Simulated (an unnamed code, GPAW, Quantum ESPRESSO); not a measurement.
# Angle-resolved view of monolayer H-WTe2, part 3 of 3

How far below the vacuum do the levels of monolayer H-WTe2 lie, and where along the normal do they sit? Spin–orbit coupling is left out of the bands unless a step names it.

unnamed code, Quantum ESPRESSO 7.5 and GPAW 26.7.0; DFT, LDA, plane-wave PAW, default files, scalar-relativistic (the session's first sound run).

So far. Step 4 (Layer-resolved bands, DOS and potential): The largest force component on a free atom is 0.124 eV/Å. The relaxation held a dispersion term that this run leaves out, so the two needn't agree; the term doesn't enter the levels.

## (10) GPAW with atomic orbitals

This step: DFT, LDA, PAW datasets of GPAW, numerical atomic orbitals (LCAO), scalar-relativistic (GPAW 26.7.0).

An atomic-orbital basis pays off in large cells; this run shows what it costs in accuracy.

Contents of run.py:

```python
import json
import numpy as np
from ase import Atoms
from ase.parallel import paropen
from gpaw import GPAW, PW, FermiDirac, Mixer, MixerDif, setup_paths

atoms = Atoms(['Te', 'W', 'Te'],
              cell=[[3.560991, -0.0, 0.0], [-1.780496, 3.083909, 0.0], [0.0, 0.0, 18.585591]],
              scaled_positions=[[0.333333, 0.666667, 0.594623], [0.666667, 0.333333, 0.500032], [0.333333, 0.666667, 0.405442]],
              pbc=(True, True, True))
params = dict(mode='lcao',
              xc='LDA',
              kpts={'size': (12, 12, 1), 'gamma': True},
              occupations=FermiDirac(0.02),
              nbands=-8,
              maxiter=200,
              txt='gs.txt',
              basis='dzp',
              h=0.2,
              mixer=Mixer(0.05, 8, 80))
atoms.calc = calc = GPAW(**params)
atoms.get_potential_energy()
ef = calc.get_fermi_level()
nk, ns = len(calc.get_ibz_k_points()), calc.get_number_of_spins()
out = dict(free=atoms.get_potential_energy(force_consistent=True), ef=ef, nel=calc.get_number_of_electrons(), cell=atoms.cell[:], frac=atoms.get_scaled_positions(wrap=False),
           eig=[[calc.get_eigenvalues(k, s) for k in range(nk)] for s in range(ns)], forces=atoms.get_forces(apply_constraint=False))
out['v'] = calc.get_electrostatic_potential().mean(axis=(0, 1))
out['site_potential'] = calc.get_atomic_electrostatic_potentials()
dos = calc.dos(shift_fermi_level=False)
e = ef + np.arange(-30, 12, 0.05)
out['e'], out['dos'] = e - ef, dos.raw_dos(e, width=0.12)
kpts = [[0.333333, 0.333333, 0.0], [0.316667, 0.316667, 0.0], [0.3, 0.3, 0.0], [0.283333, 0.283333, 0.0], ..., [0.35, 0.3, 0.0]]  # list cut here
bands = calc.fixed_density(kpts=kpts, symmetry='off', txt='bands.txt')
out['band_e'] = [[bands.get_eigenvalues(k, s) for k in range(len(kpts))] for s in range(ns)]
bands.write('bands.gpw', mode='all')
with paropen('out.json', 'w') as f:
    json.dump(out, f, default=lambda a: a.tolist())
```

The run is started by

```console
> OMP_NUM_THREADS=1 mpirun -n 8 gpaw python run.py > run.log
```

Numbers from this step:

```
free energy                                                         : -19.52 eV
Fermi energy                                                        : 0.3402 eV
gap on the k-mesh                                                   : 0.9405 eV
ionisation potential, upper face                                    : 4.942 eV
upper vacuum level less the lowest empty level (Kohn–Sham affinity) : 4.002 eV
ionisation potential, lower face                                    : 4.942 eV
```

A(k,E), total over k along the path and E. Zero: valence-band maximum.

Values in eV⁻¹, 12 rows by 16 columns, each cell a mean:
```
0.60 0.31 0.32 0.40 0.88 2.08 3.08 2.68 1.42 0.74 0.87 1.35 1.50 1.69 0.68 0.63
1.43 1.59 1.33 1.62 2.16 1.64 0.62 1.06 2.12 1.97 1.15 0.72 0.85 0.95 1.53 1.41
0.66 1.18 1.49 1.24 0.65 0.22 0.15 0.17 0.34 0.83 1.23 1.37 1.29 1.18 0.97 0.64
0.80 0.29 0.25 0.24 0.21 0.22 0.23 0.22 0.20 0.19 0.19 0.20 0.22 0.23 0.34 0.82
0.81 0.92 0.94 1.05 1.31 1.32 1.26 1.27 1.19 0.78 0.49 0.77 1.05 0.95 0.91 0.80
0.59 0.87 1.10 1.36 1.47 1.87 2.20 2.03 1.99 2.25 2.37 1.95 1.61 1.32 0.75 0.58
0.69 0.52 0.94 1.24 1.82 2.32 2.29 2.39 1.81 1.17 1.13 1.05 0.95 1.11 0.92 0.71
1.78 2.08 1.47 1.44 1.26 0.51 0.24 0.31 1.01 1.21 0.55 0.65 0.89 1.15 1.82 1.78
1.25 1.16 1.70 1.34 0.38 0.13 0.10 0.11 0.19 0.90 1.64 1.28 0.86 0.81 0.89 1.23
1.70 1.38 0.98 0.75 0.84 0.53 0.29 0.38 0.75 0.86 0.94 0.77 0.89 0.92 1.14 1.68
0.28 0.30 0.15 0.09 0.15 0.47 0.71 0.62 0.26 0.11 0.17 0.74 0.87 0.89 0.74 0.30
0.07 0.06 0.05 0.04 0.04 0.05 0.06 0.06 0.05 0.04 0.05 0.09 0.17 0.14 0.09 0.07
```
Columns: k along the path (Å⁻¹) from 0 to 2.78; rows upwards: E (eV) from -7.21 to 3.73.

Peaks of A(k,E) at the labelled points: for each region the eleven nearest the zero at most, each over 6 % of that point's highest, and the highest may be left out; weight and spread sum the levels within three half widths or 0.3 eV, so near peaks share levels. Peaks of the spectral function, the first 40 of 68 rows:

```tsv
point	weight on	E (eV)	A (1/eV)	weight near the peak	rms spread of levels (eV)
K	total	-4.93	2.478	2	0.122
K	total	-4.13	1.934	1	0
K	total	-3.23	3.19	2	0.045
K	total	-1.77	1.714	1	0
K	total	-0.01	1.725	1	0
K	total	0.93	1.74	1	0
K	total	2.37	1.861	2	0.276
K	total	2.91	1.859	2	0.276
K	top	-5.05	0.679	0.547	0.122
K	top	-4.13	0.549	0.282	0
K	top	-3.21	1.056	0.668	0.044
K	top	-1.77	0.494	0.291	0
K	top	-0.01	0.196	0.111	0
K	top	0.93	0.073	0.029	0
K	top	2.37	0.483	0.398	0.251
K	top	2.89	0.253	0.398	0.251
K	middle	-4.89	0.323	0.232	0.118
K	middle	-4.13	0.337	0.176	0
K	middle	-3.27	0.571	0.342	0.021
K	middle	-1.77	0.321	0.179	0
K	middle	0.01	1.11	0.658	0
K	middle	0.93	1.183	0.7	0
K	middle	2.37	0.575	0.852	0.256
K	middle	2.91	1.012	0.852	0.256
Γ	total	-5.59	1.615	1	0
Γ	total	-2.07	3.798	3	0.152
Γ	total	-1.07	3.545	2	0
Γ	total	-0.31	1.891	1	0
Γ	total	3.17	4.281	4	0.149
Γ	total	3.39	4.283	4	0.149
Γ	top	-5.59	0.405	0.252	0
Γ	top	-1.77	0.656	0.527	0.157
Γ	top	-1.07	0.564	0.306	0
Γ	top	-0.31	0.363	0.195	0
Γ	top	3.17	1.455	1.374	0.149
Γ	top	3.39	1.479	1.374	0.149
Γ	middle	-5.59	0.624	0.387	0
Γ	middle	-2.09	1.891	1.216	0.077
Γ	middle	-1.07	1.055	0.598	0
Γ	middle	-0.31	0.45	0.226	0
```

From the valence-band maximum. Planar mean, electrostatic potential against z:

z (Å), planar mean, electrostatic potential (eV) and a bar from the least value:
```
      0.0        4.9 ##############################
      0.5        4.9 ##############################
      1.0        4.9 ##############################
      1.5        4.9 ##############################
      2.0        4.9 ##############################
      2.5        4.9 ##############################
      3.0        4.9 ##############################
      3.5        4.9 ##############################
      4.0        4.9 ##############################
      4.5        4.9 ##############################
      5.0        4.9 ##############################
      5.5        4.8 ##############################
      6.0        4.2 #############################
      6.5        1.5 ##########################
      7.0       -7.6 ###############
      7.5      -20.0 
      8.0      -10.9 ###########
      8.5       -5.3 ##################
      9.0      -14.1 #######
      9.5      -15.8 #####
     10.0       -6.0 #################
     10.5       -8.8 #############
     11.0      -20.0 
     11.5      -10.2 ############
     12.0        0.6 #########################
     12.5        4.0 #############################
     13.0        4.8 ##############################
     13.5        4.9 ##############################
     14.0        4.9 ##############################
     14.5        4.9 ##############################
     15.0        4.9 ##############################
     15.5        4.9 ##############################
     16.0        4.9 ##############################
     16.5        4.9 ##############################
     17.0        4.9 ##############################
     17.5        4.9 ##############################
     18.0        4.9 ##############################
```

The DOS has structure finer than the step of the table below, so its rows give means over 0.5 eV, whole bins alone (the curve runs from -14.5 to 6.74 eV). Peaks (eV: height): -3.66: 3.92, -1.56: 6.59, -0.66: 3.41, 1.64: 4.59, 1.94: 5.66, 2.44: 4.30, 4.04: 4.37.

The DOS by E, zero at the valence-band maximum; means over each step:

```tsv
E (eV)	DOS (states/eV/cell)
-14.0	0
-13.5	0.0379
-13.0	0.478
-12.5	0.552
-12.0	0.951
-11.5	2.07
-11.0	2.74
-10.5	1.17
-10.0	2.7e-4
-9.5	0
-9.0	0
-8.5	0
-8.0	0
-7.5	0
-7.0	0
-6.5	0.00135
-6.0	0.508
-5.5	1.49
-5.0	1.97
-4.5	1.90
-4.0	2.34
-3.5	2.43
-3.0	2.75
-2.5	2.53
-2.0	1.84
-1.5	4.16
-1.0	2.85
-0.5	2.86
0.0	0.364
0.5	0.00172
1.0	0.242
1.5	2.46
2.0	3.68
2.5	3.33
3.0	1.73
3.5	1.63
4.0	3.06
4.5	1.53
5.0	0.429
5.5	0.391
6.0	1.02
```

Levels are drawn here with a half width of 0.2 eV, so heights of A(k,E) don't compare between steps with other widths.

## (11) Cross-check between programs

Same cell, functional and SCF mesh; potentials, basis and cutoffs are each program's own. Levels count from each run's own zero. The LCAO run uses a double-zeta polarised basis, which isn't converged: its levels can miss those of plane waves by tenths of an eV or more, filled ones included.

```tsv
quantity	unnamed code	QE	GPAW	GPAW LCAO
ionisation potential, upper face (eV)	5.08	5.05	5.10	4.94
level at K (eV)	-1.71	-1.75	-1.69	-1.76
level at K (eV)	0.00	0.00	0.00	0.00
level at K (eV)	0.95	0.94	0.95	0.94
level at K (eV)	2.30	2.21	2.31	2.36
level at Γ (eV)	-1.99	-2.03	-2.00	-2.08
level at Γ (eV)	-1.73	-1.78	-1.72	-1.76
level at Γ (eV)	-1.00	-1.04	-1.01	-1.07
level at Γ (eV)	-0.33	-0.34	-0.32	-0.30
level at M (eV)	-1.60	-1.64	-1.58	-1.65
level at M (eV)	-0.89	-0.93	-0.89	-0.90
level at M (eV)	-0.60	-0.65	-0.61	-0.69
level at M (eV)	1.67	1.68	1.67	1.65
```

## (12) Summary of results

```
ionisation potential          : 5.08 eV
electron affinity (Kohn–Sham) : 4.13 eV
```

**Reading.** The valence top of monolayer H-WTe2 lies 5.08 eV below the vacuum and the lowest empty level 4.13 eV. The gap on the path is direct at K. At 21.2 eV the valence spectrum has its highest listed peaks within 10.8 eV at 0.6 eV (W 5d), 1.5 eV (W 5d), 2.6 eV (W 5d), 3.6 eV (W 5d) and 4.6 eV (W 5d). At 1486.7 eV the valence spectrum has its highest listed peaks within 13 eV at 0.6 eV (W 5d), 1.5 eV (W 5d), 2.6 eV (W 5d), 3.6 eV (mixed, W 5d leading) and 4.6 eV (mixed, Te 5p leading). The shell named is the one with most of the intensity, cross sections included, not always the one with most states there. In the main run, from 1486.7 eV towards hard X-rays the Te 5s share grows by 18 points, as its cross section falls more slowly with photon energy than those of the shells it gains on. The plane-wave programs agree on the ionisation potential, upper face to 0.06 eV. Over the 12 levels in this table, those of QE differ from the unnamed code's by 0.034 eV on average and 0.091 eV at most, matching each to the nearest level within 0.3 eV. Over the 12 levels in this table, those of GPAW differ from the unnamed code's by 0.008 eV on average and 0.021 eV at most, matching each to the nearest level within 0.3 eV. Over the 12 levels in this table, those of GPAW LCAO differ from the unnamed code's by 0.042 eV on average and 0.094 eV at most, matching each to the nearest level within 0.3 eV. The structure comes from a computed Materials Project entry, not from a measurement. This polytype is metastable: WTe2 sheets take the distorted T′ form. The in-plane lattice is the parent's, not this functional's own, and band edges are sensitive to such strain. Spin–orbit coupling is left out, which matters for the heavy atoms here. The affinity uses the Kohn–Sham gap, which is too small, so the true affinity is lower and the true ionisation potential usually higher.

[Logs are printed without paths, hosts, clocks, repeated set-up lines and the standing remarks that a program may print on its own settings, such as how far it seeks lower states.]

[Hosts, paths, dates, database ids (printed as entryN), source tags and the programs' standing remarks are cut or masked in the printed files.]

[Maps of the electrostatic potential energy from the unnamed code leave out the sawtooth potential of an applied field or a dipole correction, so their vacuum need not be flat; work functions include it.]
